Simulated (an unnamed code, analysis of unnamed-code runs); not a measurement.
# V_Br (site 2) (+1) in a 60-atom cell of Li6MgBr8 (Fm-3m)

One charge state (+1) of a vacancy in Li6MgBr8 (Fm-3m), run in a cell of 60 host atoms with 1 Br taken out.

Calculated with the unnamed code; plane-wave PAW DFT, PBEsol; relaxation and single points of a defect supercell at fixed charge in a uniform background.

### Step 1. The starting structure

The cell holds 59 atoms: 24 Li, 4 Mg and 31 Br. Its edges and angles: a = 10.847 Å, b = 10.847 Å, c = 10.847 Å, α = 90.0°, β = 90.0°, γ = 90.0°. It derives from Li6MgBr8 (space group Fm-3m). Nearest the centre at fractional (0.250, 0.250, 0.750): Li21 at 2.71 Å, Li2 at 2.71 Å, Li13 at 2.71 Å, Li7 at 2.71 Å, Li17 at 2.71 Å, Li9 at 2.71 Å, Br54 at 3.84 Å, Br53 at 3.84 Å. The cell carries charge +1.

The host's dielectric constants go in as inputs: 3.52 for the electrons alone, 11.03 with the ions, from a response run on this crystal (DFPT, PBEsol) at that run's own cell.

The cell's shortest repeat is 10.8 Å.

### Step 2. Geometry, PBEsol

Each atom starts 0.08 Å or so off its site in a random direction: a symmetric start keeps its symmetry, and would miss off-centre moves and Jahn–Teller distortions. Forces are taken at the zone centre alone. The cell holds 1 electron fewer than the neutral one, with a uniform background that keeps it neutral on the whole.

File qp1.relax_smeared/input.yaml:

```yaml
crystal:
  lattice:
    - [10.84714592, 0.0, 0.0]
    - [0.0, 10.84714592, 0.0]
    - [0.0, 0.0, 10.84714592]
  atoms:
    - { symbol: Li, position: [0.25, 0.0, 0.25] }
    - { symbol: Li, position: [0.25, 0.5, 0.75] }
    - { symbol: Li, position: [0.75, 0.0, 0.75] }
    - { symbol: Li, position: [0.75, 0.5, 0.25] }
    - { symbol: Li, position: [0.0, 0.25, 0.25] }
    - { symbol: Li, position: [0.0, 0.75, 0.75] }
    - { symbol: Li, position: [0.5, 0.25, 0.75] }
    - { symbol: Li, position: [0.5, 0.75, 0.25] }
    - { symbol: Li, position: [0.0, 0.25, 0.75] }
    - { symbol: Li, position: [0.0, 0.75, 0.25] }
    - { symbol: Li, position: [0.5, 0.25, 0.25] }
    - { symbol: Li, position: [0.5, 0.75, 0.75] }
    - { symbol: Li, position: [0.25, 0.0, 0.75] }
    - { symbol: Li, position: [0.25, 0.5, 0.25] }
    - { symbol: Li, position: [0.75, 0.0, 0.25] }
    - { symbol: Li, position: [0.75, 0.5, 0.75] }
    - { symbol: Li, position: [0.25, 0.25, 0.0] }
    - { symbol: Li, position: [0.25, 0.75, 0.5] }
    - { symbol: Li, position: [0.75, 0.25, 0.5] }
    - { symbol: Li, position: [0.75, 0.75, 0.0] }
    - { symbol: Li, position: [0.25, 0.25, 0.5] }
    - { symbol: Li, position: [0.25, 0.75, 0.0] }
    - { symbol: Li, position: [0.75, 0.25, 0.0] }
    - { symbol: Li, position: [0.75, 0.75, 0.5] }
    - { symbol: Mg, position: [0.0, 0.0, 0.0] }
    - { symbol: Mg, position: [0.0, 0.5, 0.5] }
    - { symbol: Mg, position: [0.5, 0.0, 0.5] }
    - { symbol: Mg, position: [0.5, 0.5, 0.0] }
    - { symbol: Br, position: [0.25, 0.25, 0.25] }
    - { symbol: Br, position: [0.25, 0.75, 0.75] }
    - { symbol: Br, position: [0.75, 0.25, 0.75] }
    - { symbol: Br, position: [0.75, 0.75, 0.25] }
    - { symbol: Br, position: [0.25, 0.25, 0.75] }
    - { symbol: Br, position: [0.25, 0.75, 0.25] }
    - { symbol: Br, position: [0.75, 0.25, 0.25] }
    - { symbol: Br, position: [0.75, 0.75, 0.75] }
    - { symbol: Br, position: [0.0, 0.24494824, 0.0] }
    - { symbol: Br, position: [0.0, 0.74494824, 0.5] }
    - { symbol: Br, position: [0.5, 0.24494824, 0.5] }
    - { symbol: Br, position: [0.5, 0.74494824, 0.0] }
    - { symbol: Br, position: [0.25505176, 0.0, 0.5] }
    - { symbol: Br, position: [0.25505176, 0.5, 0.0] }
    - { symbol: Br, position: [0.75505176, 0.0, 0.0] }
    - { symbol: Br, position: [0.75505176, 0.5, 0.5] }
    - { symbol: Br, position: [0.24494824, 0.0, 0.0] }
    - { symbol: Br, position: [0.24494824, 0.5, 0.5] }
    - { symbol: Br, position: [0.74494824, 0.0, 0.5] }
    - { symbol: Br, position: [0.74494824, 0.5, 0.0] }
    - { symbol: Br, position: [0.0, 0.0, 0.75505176] }
    - { symbol: Br, position: [0.0, 0.5, 0.25505176] }
    - { symbol: Br, position: [0.5, 0.0, 0.25505176] }
    - { symbol: Br, position: [0.5, 0.5, 0.75505176] }
    - { symbol: Br, position: [0.0, 0.0, 0.24494824] }
    - { symbol: Br, position: [0.0, 0.5, 0.74494824] }
    - { symbol: Br, position: [0.5, 0.0, 0.74494824] }
    - { symbol: Br, position: [0.5, 0.5, 0.24494824] }
    - { symbol: Br, position: [0.0, 0.25505176, 0.5] }
    - { symbol: Br, position: [0.0, 0.75505176, 0.0] }
    - { symbol: Br, position: [0.5, 0.25505176, 0.0] }
    - { symbol: Br, position: [0.5, 0.75505176, 0.5] }
  supercell: [1, 1, 1]
  defects: [{ vacancy: 32 }]
total_charge: 1
basis:
  ecutwfc: 420
  xc_grid: 2
hamiltonian:
  xc: pbesol
kpoints:
  mp_grid: { grid: [1, 1, 1] }
scf:
  occupations: { method: fermi_dirac, width: 0.01 }
  max_iter: 100
output:
  forces: true
  charged_corrections: { epsilon: 3.52, static_epsilon: 11.03 }
relax:
  f_tol: 0.01
  max_steps: 80
  random_displacement: { amplitude: 0.08, seed: 7 }
checkpoint:
  write: "../qp1.relax_smeared.run"
  compress: false
  write_wavefunctions: true
  write_every: 100000
```

Command:

```sh
dft run input.yaml --threads 4 --pin off --max-ram 7536MiB --backend cpu --events-out ev --progress --plain --runs-dir out
```

Numbers of over 12 decimals in the logs are rounded to 6 here.

What it wrote:

```text
[... repeated set-up lines and file paths are left out, and long positions are rounded to six places ...]
Engine: dft, x86_64-unknown-linux-gnu
Pseudopotentials: kind: paw
Pseudopotential: Li, paw, valence charge 3, recommended cutoff 420 eV (normal), Li.paw
Pseudopotential: Mg, paw, valence charge 10, recommended cutoff 420 eV (normal), Mg.paw
Pseudopotential: Br, paw, valence charge 7, recommended cutoff 420 eV (normal), Br.paw
Functional definition: PBEsol
  exchange = pbesol_x
  correlation = pbesol_c
Crystal: 59 atoms, lattice volume = 1276.281 Å³
Basis set: ecut = 420 eV, 24885 PW (Γ), exchange–correlation on 150×150×150 points (8 copies of the dense FFT grid, shifted against one another)
Bands: 223, of which v1, the nominal top of the filled ones, is band 164 counted from 1 (163 counted from 0)
Symmetry: 1 space group operations
k-points: 1
Non-local potential: Li, projectors of the file, l = 0: 3, l = 1: 2, l = 2: 1
Non-local potential: Mg, projectors of the file, l = 0: 3, l = 1: 2, l = 2: 1
Non-local potential: Br, projectors of the file, l = 0: 2, l = 1: 2, l = 2: 2
PAW form: soft (Blöchl's): semilocal exchange-correlation on the pseudo side does not see the compensation charge
PAW frozen core: Mg, regenerated for the run's functional, and the local potential with it (the file was generated under x = pbe(κ = 0.804, μ = 0.219515), c = pbe(β = 0.066725))
PAW frozen core: Br, regenerated for the run's functional, and the local potential with it (the file was generated under x = pbe(κ = 0.804, μ = 0.219515), c = pbe(β = 0.066725))
PAW one-centre angular grid: Li, 110 points (default); XC on 64 Gauss nodes
PAW one-centre angular grid: Mg, 110 points (default); XC on 64 Gauss nodes
PAW one-centre angular grid: Br, 110 points (default); XC on 64 Gauss nodes
Initial density: superposition of atomic densities (neutral atoms scaled as one to the charged cell's electrons: chi_scale 0, normalization atom), corrected by the library's trained network
Initial wavefunctions: pseudopotential atomic-orbital guess
Functional: x = pbesol(κ = 0.804, μ = 0.123457), c = pbesol(β = 0.046)
SCF iter   1: F=—  HF=-97444.265773 eV  |F-HF|=—  |Δ(HF+E_count)|=         —  Δρ=2.42e-3  dr2=2.75e-1  ethr=1.77e-3  ⟨swp⟩=9.0  Hψ=1048  notcnv=0  defer=45
preconditioner: auto → Resta (q_TF=auto, 2.175 Å⁻¹)  ε∞=2.9  [insulator: Δε(μ)=3.265 eV  Ē_g=11.764 eV  σ=0.010 eV  W_gap=1.00  n_scr=250 (ndim 8)  ℏωp=16.4 eV  f_vac=0.016  D(μ)=0.00/eV (n_scr^D=0)  ε∞_Penn≈2.9]
SCF iter   2: F=—  HF=-97444.207002 eV  |F-HF|=—  |Δ(HF+E_count)|=   5.88e-2  Δρ=1.28e-3  dr2=7.17e-2  ethr=8.38e-5  ⟨swp⟩=3.0  Hψ=330  notcnv=0  defer=53
SCF iter   3: F=—  HF=-97444.195905 eV  |F-HF|=—  |Δ(HF+E_count)|=   1.11e-2  Δρ=3.85e-4  dr2=6.38e-3  ethr=2.19e-5  ⟨swp⟩=4.0  Hψ=414  notcnv=0  defer=53
SCF iter   4: F=—  HF=-97444.200085 eV  |F-HF|=—  |Δ(HF+E_count)|=   4.18e-3  Δρ=1.46e-4  dr2=7.61e-4  ethr=1.94e-6  ⟨swp⟩=3.0  Hψ=270  notcnv=0  defer=53
SCF iter   5: F=—  HF=-97444.200188 eV  |F-HF|=—  |Δ(HF+E_count)|=   1.03e-4  Δρ=4.83e-5  dr2=8.97e-5  ethr=2.32e-7  ⟨swp⟩=3.0  Hψ=366  notcnv=0  defer=53
SCF iter   6: F=—  HF=-97444.200440 eV  |F-HF|=—  |Δ(HF+E_count)|=   2.52e-4  Δρ=1.33e-5  dr2=5.04e-6  ethr=2.74e-8  ⟨swp⟩=3.0  Hψ=419  notcnv=0  defer=53
SCF iter   7: F=-97444.200458 eV  HF=-97444.200458 eV  |F-HF|=5.63e-7  |Δ(HF+E_count)|=   1.75e-5  Δρ=3.56e-6  dr2=2.95e-7  ethr=7.62e-10  ⟨swp⟩=5.0  Hψ=649  notcnv=0
SCF 1 converged in 7 iterations: F = -97444.200458 eV  dr2 = 2.95e-7
  greatest PAW one-centre occupation: 1.000 electrons in one spin orbital (limit 2), on the Mg atom at site 27 (counted from 0), in its partial waves of l = 0
relax step   1: F+E_penalty+E_count = -97444.20045810 eV  Δ(F+E_penalty+E_count) = +0.000e0 eV  max|allowed force component| = 6.709e-1 eV/Å  Δτ_max = 0.0000 Å  (7 SCF iters, dr2 threshold 2.50e-6 eV, accepted)
[... the SCF cycles and remarks between the steps are left out from here to the last step ...]
relax step   2: F+E_penalty+E_count = -97445.20672318 eV  Δ(F+E_penalty+E_count) = -1.006e0 eV  max|allowed force component| = 2.316e-1 eV/Å  Δτ_max = 0.1950 Å  (6 SCF iters, dr2 threshold 2.81e-5 eV, accepted)
relax step   3: F+E_penalty+E_count = -97445.33554315 eV  Δ(F+E_penalty+E_count) = -1.288e-1 eV  max|allowed force component| = 1.777e-2 eV/Å  Δτ_max = 0.1037 Å  (5 SCF iters, dr2 threshold 3.35e-6 eV, accepted)
SCF iter   1: F=—  HF=-97445.338931 eV  |F-HF|=—  |Δ(HF+E_count)|=         —  Δρ=7.15e-4  dr2=4.45e-3  ethr=1.03e-5  ⟨swp⟩=6.0  Hψ=599  notcnv=0  defer=53
SCF iter   2: F=—  HF=-97445.338114 eV  |F-HF|=—  |Δ(HF+E_count)|=   8.17e-4  Δρ=3.56e-4  dr2=9.90e-4  ethr=1.36e-6  ⟨swp⟩=2.0  Hψ=395  notcnv=0  defer=53
SCF iter   3: F=—  HF=-97445.337968 eV  |F-HF|=—  |Δ(HF+E_count)|=   1.46e-4  Δρ=3.23e-5  dr2=1.41e-5  ethr=3.02e-7  ⟨swp⟩=2.0  Hψ=336  notcnv=0  defer=53
SCF iter   4: F=—  HF=-97445.336889 eV  |F-HF|=—  |Δ(HF+E_count)|=   1.08e-3  Δρ=1.06e-5  dr2=1.31e-6  ethr=4.29e-9  ⟨swp⟩=2.0  Hψ=334  notcnv=0  defer=53
SCF iter   5: F=-97445.336889 eV  HF=-97445.336889 eV  |F-HF|=1.18e-8  |Δ(HF+E_count)|=   8.36e-7  Δρ=1.87e-6  dr2=7.21e-8  ethr=3.05e-11  ⟨swp⟩=3.0  Hψ=838  notcnv=0
SCF 4 converged in 5 iterations: F = -97445.336889 eV  dr2 = 7.21e-8
relax step   4: F+E_penalty+E_count = -97445.33688944 eV  Δ(F+E_penalty+E_count) = -1.346e-3 eV  max|allowed force component| = 1.542e-3 eV/Å  Δτ_max = 0.0111 Å  (5 SCF iters, accepted)
NSCF: frozen V_eff on 1 k-points
the band table was solved once a step of the walk had ended and its energy, with any forces and stress, was formed, with the checks that follow a solve (1195 applications of the Hamiltonian). They found nothing against the state; [...]
SCF converged after 5 iterations
Free energy (F): -97445.336889 eV
Harris-Foulkes:  -97445.336889 eV  (|F-HF|=1.18e-8)
Internal energy: -97445.336889 eV  (E = F + TS)
E sigma→0 (E₀):  -97445.336889 eV
Fermi energy:    4.390713 eV
--- Per-component energies (eV) ---
  E_band       = -4014.867480
  E_kinetic    = 4979.248690
  E_local      = -17405.345264  (includes V_loc(G=0)·N_el)
  E_nonlocal   = 1777.529033
  E_hartree    = 5553.256767
  E_xc         = -8494.119267
  E_vxc        = -3720.415195  (∫ρ·V_xc dr)
  E_paw        = -69884.172789  (= ΣΔE_a)
  E_vpaw       = -752.399216  (= ΣTr[D̂ρ^β])
  E_aug_tail   = 0.000372  (compensation charges beyond the density's cutoff)
  E_ewald      = -13974.830260
  E_core_change = 3.095829  (= ΣΔE_core)
  E_smearing   = -0.000000  (= −TS)
  E_closure    = -0.000000  (closes the sum)
  E_deformation_potential = 10.546683  (in the stress; not in F)
  Σ components = -97445.336889   (vs F -97445.336889, Δ=0.00e0)
--- Forces (eV/Å), atoms counted from 1 ---
  atom   1  Li     0.00004918    -0.00006904     0.00077398
  atom   2  Li    -0.00015450     0.00005926     0.00014156
  [... 4 atoms left out ...]
  atom   7  Li     0.00020151    -0.00017957    -0.00040529
  [... 1 atom left out ...]
  atom   9  Li     0.00032742    -0.00096027    -0.00085469
  [... 3 atoms left out ...]
  atom  13  Li     0.00045902    -0.00043741     0.00033740
  [... 3 atoms left out ...]
  atom  17  Li    -0.00070876     0.00052321    -0.00018975
  [... 3 atoms left out ...]
  atom  21  Li     0.00012406     0.00101651     0.00047060
  [... 22 atoms left out ...]
  atom  44  Br     0.00057856     0.00048355    -0.00060612
  [... 6 atoms left out ...]
  atom  51  Br    -0.00076909    -0.00041266    -0.00070709
  [... 1 atom left out ...]
  atom  53  Br     0.00077564    -0.00091788     0.00025244
  atom  54  Br    -0.00083944     0.00102603    -0.00012792
  [... 5 atoms left out ...]
  max |Σ_I F_I| component: 5.76e-5 eV/Å
--- Charged-cell corrections in eV (Makov–Payne, q = +1.000 e, ε = 11.030) ---
  F (periodic)     = -97445.336889  (uncorrected; the corrections below are reported, never added to it)
  E_corr1          = +0.170740  (monopole, q²α_M/2εL)
  F Makov-Payne    = -97445.166149  (F + E_corr1; no measured alignment; for a localised charge, not one spread in a band: unchecked)
  no potential alignment in this run, which stands beside a crystal: run the host's input off dft write-host-input, and read the two finished runs by dft place-levels (neither reads a slab, a wire or a sheet, whose cell leaves a vacuum)
--- Band table (eV) ---
  k-point 0: bands = ["-71.4395", "-71.4393", "-71.4392", "-71.4390", [... 215 left out ...] "10.7009", "10.7910", "10.7911", "10.9801"]
--- Relaxed structure (4 steps of the walk, 4 accepted, 0 SCFs on fresh bases) ---
  F+E_penalty+E_count = -97445.33688944 eV   max|allowed force component| = 1.542e-3 eV/Å
  atoms:
    - { symbol: Li, position: [0.250610, -0.003766, 0.249533] }
    - { symbol: Li, position: [0.250584, 0.520568, 0.749686] }
    [... 4 atoms left out ...]
    - { symbol: Li, position: [0.522213, 0.248937, 0.749767] }
    [... 1 atom left out ...]
    - { symbol: Li, position: [-0.021036, 0.249169, 0.749786] }
    [... 3 atoms left out ...]
    - { symbol: Li, position: [0.250514, -0.022648, 0.749599] }
    [... 3 atoms left out ...]
    - { symbol: Li, position: [0.250767, 0.248851, 0.021337] }
    [... 3 atoms left out ...]
    - { symbol: Li, position: [0.250565, 0.248798, 0.478077] }
    [... 22 atoms left out ...]
    - { symbol: Br, position: [0.247273, 0.004417, -0.005807] }
    [... 6 atoms left out ...]
    - { symbol: Br, position: [0.495151, 0.493482, 0.753003] }
    [... 1 atom left out ...]
    - { symbol: Br, position: [0.005997, 0.493623, 0.746358] }
    - { symbol: Br, position: [0.495141, 0.004358, 0.746363] }
    [... 5 atoms left out ...]
```

Run time: 22 s. Hardware: 4 threads of Intel Xeon Platinum 8259CL at 2.50GHz (Skylake/Cascade Lake), shared host; peak memory 1.3 GiB; 78 s of CPU time.

The steps of the relaxation:

| step | energy less that of the first step (eV) | largest force component (eV/Å) |
| --- | --- | --- |
| 1 | 0.0000 | 0.6709 |
| 2 | -1.0063 | 0.2316 |
| 3 | -1.1351 | 0.0178 |
| 4 | -1.1364 | 0.0015 |

The atoms that moved most (Å, from the sites as typed, ahead of the random displacement, the mean shift of all atoms taken out):

```csv
atom,dx,dy,dz,length
Li17,0.002,-0.001,0.235,0.235
Li9,-0.235,0.002,0.001,0.235
Li13,-0.001,-0.235,-0.001,0.235
Li7,0.234,0.000,0.001,0.234
Li2,0.000,0.234,0.000,0.234
Li21,0.000,-0.002,-0.234,0.234
Br38,-0.060,0.018,0.060,0.087
Br41,-0.019,-0.061,-0.059,0.087
```

The largest force component ends at 0.0015 eV/Å, within the tolerance of 0.01 eV/Å. The energy fell by 1.14 eV, counted from the randomly displaced start.

The atoms nearest to the centre after the run:

| atom | distance (Å) |
| --- | --- |
| Li2 | 2.935 |
| Li9 | 2.940 |
| Li17 | 2.943 |
| Li21 | 2.950 |
| Li7 | 2.953 |
| Li13 | 2.957 |
| Br41 | 3.740 |
| Br53 | 3.740 |
| Br36 | 3.745 |
| Br45 | 3.746 |
| Br51 | 3.748 |
| Br56 | 3.749 |
| Br48 | 3.754 |
| Br58 | 3.755 |
| Br44 | 3.757 |
| Br38 | 3.758 |

(Continued in part 2 of 2.)

[Logs are printed without paths, hosts, clocks, repeated set-up lines and the standing remarks that a program may print on its own settings, such as how far it seeks lower states.]

[Hosts, paths, dates, database ids (printed as entryN), source tags and the programs' standing remarks are cut or masked in the printed files.]

[A defect's name tells the site on which it was built; relaxed atoms can leave that site.]

[For some hosts the program warned that the k-mesh of the response run may be too coarse for force constants and the static dielectric constant; such warnings are not shown here.]
